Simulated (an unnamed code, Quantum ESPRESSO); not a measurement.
# ZrO2 (P4_2/nmc): modes at Γ and the response to a field, part 4 of 4

Wanted: the vibrations of ZrO2 (P4_2/nmc) at Γ, by two programs.

Quantum ESPRESSO 7.5; DFT LDA, scalar-relativistic, plane waves, GBRV ultrasoft pseudopotentials.

So far, mean high-frequency dielectric constant: step 11 (a second program) 5.57.

## 13. Cross-check with the unnamed code

The same cell goes through another code, with its own cutoff. It uses its own PAW datasets, so the potentials differ. Its k mesh is centred on Γ.

This step: DFT LDA, scalar-relativistic, plane waves, PAW (unnamed code).

File input.yaml:

```yaml
crystal:
  lattice:
    - [3.558420127, 0.0, 0.0]
    - [0.0, 3.558420127, 0.0]
    - [0.0, 0.0, 5.1116601398]
  atoms:
    - { symbol: Zr, position: [0.0, 0.0, 0.0] }
    - { symbol: Zr, position: [0.5, 0.5, 0.5] }
    - { symbol: O, position: [0.0, 0.5, 0.2072651855] }
    - { symbol: O, position: [0.0, 0.5, 0.7072651855] }
    - { symbol: O, position: [0.5, 0.0, 0.2927348145] }
    - { symbol: O, position: [0.5, 0.0, 0.7927348145] }
kpoints:
  mp_grid: { grid: [8, 8, 4] }
hamiltonian:
  xc: lda
scf:
  occupations: { method: fixed }
output:
  eigenvalues: true
phonons:
  method: dfpt
  dielectric: true
  rigid_motions: translations
```

Run with:

```sh
> dft run input.yaml --threads 4 --pin off --max-ram 16384MiB --backend cpu --events-out ev --progress --plain --runs-dir out
```

Numbers of over 12 decimals in the logs are rounded to 6 here.

Output:

```text
[...]
Crystal: 6 atoms, lattice volume = 64.726 Å³
Basis set: ecut = 420 eV, 1253 PW (Γ), exchange–correlation on 48×48×72 points (8 copies of the dense FFT grid, shifted against one another)
Bands: 30, of which v1, the nominal top of the filled ones, is band 24 counted from 1 (23 counted from 0)
Symmetry: 16 space group operations
k-points: 132 of 256 (irreducible under 1 space group operation, time reversal used)
[...]
SCF iter   1: F=—  HF=-10387.235737 eV  |F-HF|=—  |Δ(HF+E_count)|=         —  Δρ=1.83e-2  dr2=1.87e-1  ethr=1.77e-3  ⟨swp⟩=4.2  Hψ=14734  notcnv=0  defer=278
[...]
SCF iter   8: F=-10387.189240 eV  HF=-10387.189240 eV  |F-HF|=3.64e-12  |Δ(HF+E_count)|=  5.07e-10  Δρ=1.25e-7  dr2=5.80e-12  ethr=1.00e-12  ⟨swp⟩=11.8  Hψ=22272  notcnv=0
SCF 1 converged in 8 iterations: F = -10387.189240 eV  dr2 = 5.80e-12
[...]
Bands: 25, of which v1, the nominal top of the filled ones, is band 24 counted from 1 (23 counted from 0)
k-points: 20 of 256
[...]
Eigensolver: Dense (20 Hₖ)
SCF iter   1: F=—  HF=-10387.188980 eV  |F-HF|=—  |Δ(HF+E_count)|=         —  Δρ=7.50e-4  dr2=6.50e-5  ethr=1.00e-1
[...]
SCF iter   4: F=-10387.188950 eV  HF=-10387.188950 eV  |F-HF|=8.77e-9  |Δ(HF+E_count)|=   8.12e-7  Δρ=5.87e-6  dr2=1.78e-8  ethr=5.11e-9
SCF 1 converged in 4 iterations: F = -10387.188950 eV  dr2 = 1.78e-8
[...]
SCF converged after 8 iterations
Free energy (F): -10387.189240 eV
[...]
Internal energy: -10387.189240 eV  (E = F + TS)
E sigma→0 (E₀):  -10387.189240 eV
Fermi energy:    11.518852 eV
[...]
--- Band table (eV; the first three rows and the last of 132) ---
  k-point 0: bands = [... 20 lower, 11.0483, 11.3797, 11.3797, 11.3978, 15.4906, 15.9889, 16.5106, 16.8716, ... 2 higher]
  k-point 1: bands = [... 20 lower, 10.7435, 10.7435, 11.4294, 11.4294, 15.6615, 16.2399, 16.6297, 16.6489, ... 2 higher]
  k-point 2: bands = [... 20 lower, 11.0875, 11.0875, 11.4752, 11.4752, 16.1112, 16.1112, 16.6585, 16.6585, ... 2 higher]
  k-point 131: bands = [... 20 lower, 10.1619, 10.1619, 11.5189, 11.5189, 16.7619, 16.7619, 17.0546, 17.0546, ... 2 higher]
[...]
ASR residual: 1.463e-4 → 0.000e0 eV/Å²; symmetrization residual: 1.617e-5 eV/Å²
  ASR residual per site (eV/Å²): 1.46e-4 1.46e-4 2.39e-5 2.39e-5 2.39e-5 2.39e-5
[...]
ε∞ (high-frequency dielectric tensor):
        5.769720     0.000000     0.000000
        0.000000     5.769720     0.000000
        0.000000     0.000000     5.256099
  ε⁰ (static dielectric tensor: ions relaxed, cell fixed):
       50.692783     0.000000    -0.000000
        0.000000    50.692783     0.000000
       -0.000000     0.000000    20.253778
  ε⁰ − ε∞ (ionic part):
       44.923063     0.000000    -0.000000
        0.000000    44.923063     0.000000
       -0.000000     0.000000    14.997678
[...]
Born effective charges Z* (e; rows j = field, columns β = displacement):
    site 0:
         5.74112   -0.00000    0.00000
        -0.00000    5.74112    0.00000
        -0.00000    0.00000    5.08359
    site 1:
         5.74112   -0.00000   -0.00000
        -0.00000    5.74112   -0.00000
         0.00000   -0.00000    5.08359
    site 2:
        -2.19300    0.00000   -0.00000
         0.00000   -3.54811    0.00000
        -0.00000    0.00000   -2.54179
    site 3:
        -3.54811    0.00000    0.00000
        -0.00000   -2.19300    0.00000
         0.00000    0.00000   -2.54179
    site 4:
        -2.19300    0.00000    0.00000
         0.00000   -3.54811   -0.00000
         0.00000   -0.00000   -2.54179
    site 5:
        -3.54811    0.00000    0.00000
        -0.00000   -2.19300    0.00000
        -0.00000   -0.00000   -2.54179
  Z* charge neutrality: 8.736e-3 e pre-enforcement
[...]
optical modes at Γ without the LO–TO term, one row a degenerate level:
      ω (cm⁻¹)  modes    IR ((D/Å)²/amu)
        142.34      2             0.0000
        144.88      2            47.9000
        264.53      1             0.0000
        322.03      1             0.0000
        332.56      1            50.3375
        439.32      2            85.7985
        461.75      2             0.0000
        597.50      1             0.0000
        646.40      2             0.0000
        660.42      1             0.0000
  optical modes at Γ + LO–TO along q̂ = [1.0000, 0.0000, 0.0000]:
      ω (cm⁻¹)  modes    IR ((D/Å)²/amu)
        142.34      2             0.0000
        144.88      1            23.9500
        259.53      1             2.2124
[...]
optical modes at Γ + LO–TO along q̂ = [0.0000, 1.0000, 0.0000]:
      ω (cm⁻¹)  modes    IR ((D/Å)²/amu)
[...]
660.42      1             0.0000
        726.93      1            64.6369
  optical modes at Γ + LO–TO along q̂ = [0.0000, 0.0000, 1.0000]:
      ω (cm⁻¹)  modes    IR ((D/Å)²/amu)
        142.34      2             0.0000
        144.88      2            47.9000
        264.53      1             0.0000
        322.03      1             0.0000
        439.32      2            85.7985
        461.75      2             0.0000
        597.50      1             0.0000
        646.40      2             0.0000
        652.82      1            50.3375
        660.42      1             0.0000
```

Wall time 65 s (4 threads of Arm Neoverse V1, shared host); peak memory 1.4 GiB; 4.1 min of CPU time.

Numbers from this step:

```yaml
gap_on_the_k_mesh: 3.972 eV
sum_rule_residual_before_enforcement: 1.46e-4 eV/Å²
miss_of_the_charge_sum_rule: 0.008736 e
estimated_error_of_the_dielectric_tensor: 0.01820
estimated_error_of_the_born_charges: 0.02890 e
highest_optical_zone_centre_mode_no_lo_to_term: 660.4 cm⁻¹
lowest_optical_zone_centre_mode: 142.3 cm⁻¹
mean_high_frequency_dielectric_constant: 5.598
largest_born_charge_in_size_third_of_the_trace: 5.522 e
mean_static_dielectric_constant: 40.55
highest_mode_moved_by_the_lo_to_term: 726.9 cm⁻¹
```

Transverse modes. Infrared lines, with heights relative to the strongest:

```csv
position (cm⁻¹),label,"IR intensity ((D/Å)²/amu), degenerate modes summed, relative"
142,Eg,0.0
145,Eu,56
264,A1g,0.0
322,B1g,0.0
333,A2u,59
439,Eu,100
462,Eg,0.0
598,B1g,0.0
646,Eg,0.0
660,B2u,0.0
```

## 14. The two compared: QE GBRV and the unnamed code, PAW

Numbers from this step:

```
root-mean-square difference : 1.67 cm⁻¹
largest difference          : 2.37 cm⁻¹
```

The 12 of 15 modes that differ most. Frequencies side by side:

```csv
q (reciprocal lattice),mode,QE GBRV (cm⁻¹),"unnamed code, PAW (cm⁻¹)"
0 0 0,6,146,144.9
0 0 0,7,146,144.9
0 0 0,8,266.2,264.5
0 0 0,10,334.5,332.6
0 0 0,11,441.6,439.3
0 0 0,12,441.6,439.3
0 0 0,13,463,461.8
0 0 0,14,463,461.8
0 0 0,15,599.3,597.5
0 0 0,16,648.8,646.4
0 0 0,17,648.8,646.4
0 0 0,18,662,660.4
```

The two runs side by side. Further quantities:

```csv
quantity,QE GBRV,"unnamed code, PAW"
mean ε∞,5.598,5.599
"largest Born charge in size (e; the first before, the second after the charge sum rule)",5.527,5.522
summed IR intensity ((D/Å)²/amu),184.5,184
```

At the zone centre the largest difference (acoustic modes at Γ apart) is 0.4 % of the highest mode.

## 15. Results

- space group after relaxation: P4_2/nmc
- volume per atom: 10.8 Å³
- gap on the k-mesh: 3.98 eV
- highest optical zone-centre mode (no LO-TO term): 662.0 cm⁻¹
- lowest optical zone-centre mode: 143.2 cm⁻¹
- highest mode moved by the LO-TO term: 728.9 cm⁻¹
- mean high-frequency dielectric constant: 5.60
- largest Born charge in size (third of the trace): 5.53 e
- mean static dielectric constant: 40.0
- imaginary optical modes at the zone centre (no q mesh in this session): none
- largest difference from the unnamed code, PseudoDojo: 2.16 cm⁻¹

What this shows: At the LDA level the optical modes of ZrO2 (P4_2/nmc) at the zone centre (no LO-TO term) run from 143 to 662 cm⁻¹. Along the directions run, the highest mode that the macroscopic field moves lies at 729 cm⁻¹. Lattice motion raises the mean dielectric constant from 5.598 to 40.02. The Born charge of O is -2.766 e against a formal charge of -2: displacements drive charge along the bonds, a mark of mixed ionic and covalent bonding and of large LO-TO splittings. Of the 15 optical modes, 9 are Raman active alone, 5 are infrared active alone and 1 is silent; inversion symmetry keeps the two sets apart. QE GBRV and the unnamed code, PseudoDojo differ by 1.3 cm⁻¹ in the root mean square and by 2.2 cm⁻¹ at most, 0.3 % of the highest mode compared (acoustic modes at Γ left out); the two use different potentials, and the cell was not relaxed for the second set. QE GBRV and the unnamed code, PAW differ by 1.7 cm⁻¹ in the root mean square and by 2.4 cm⁻¹ at most, 0.4 % of the highest mode compared (acoustic modes at Γ left out); the two use different potentials, and the cell was not relaxed for the second set. These are harmonic frequencies at zero temperature: anharmonic shifts and linewidths and thermal expansion are left out. The LDA runs differ in the fit of the correlation energy, Perdew-Zunger in some and Perdew-Wang in others.

[Host names and launcher messages were left out of these logs when they were recorded.]

[Logs are printed without paths, hosts, clocks, repeated set-up lines and the standing remarks that a program may print on its own settings, such as how far it seeks lower states.]

[Hosts, paths, dates, database ids (printed as entryN), source tags and the programs' standing remarks are cut or masked in the printed files.]
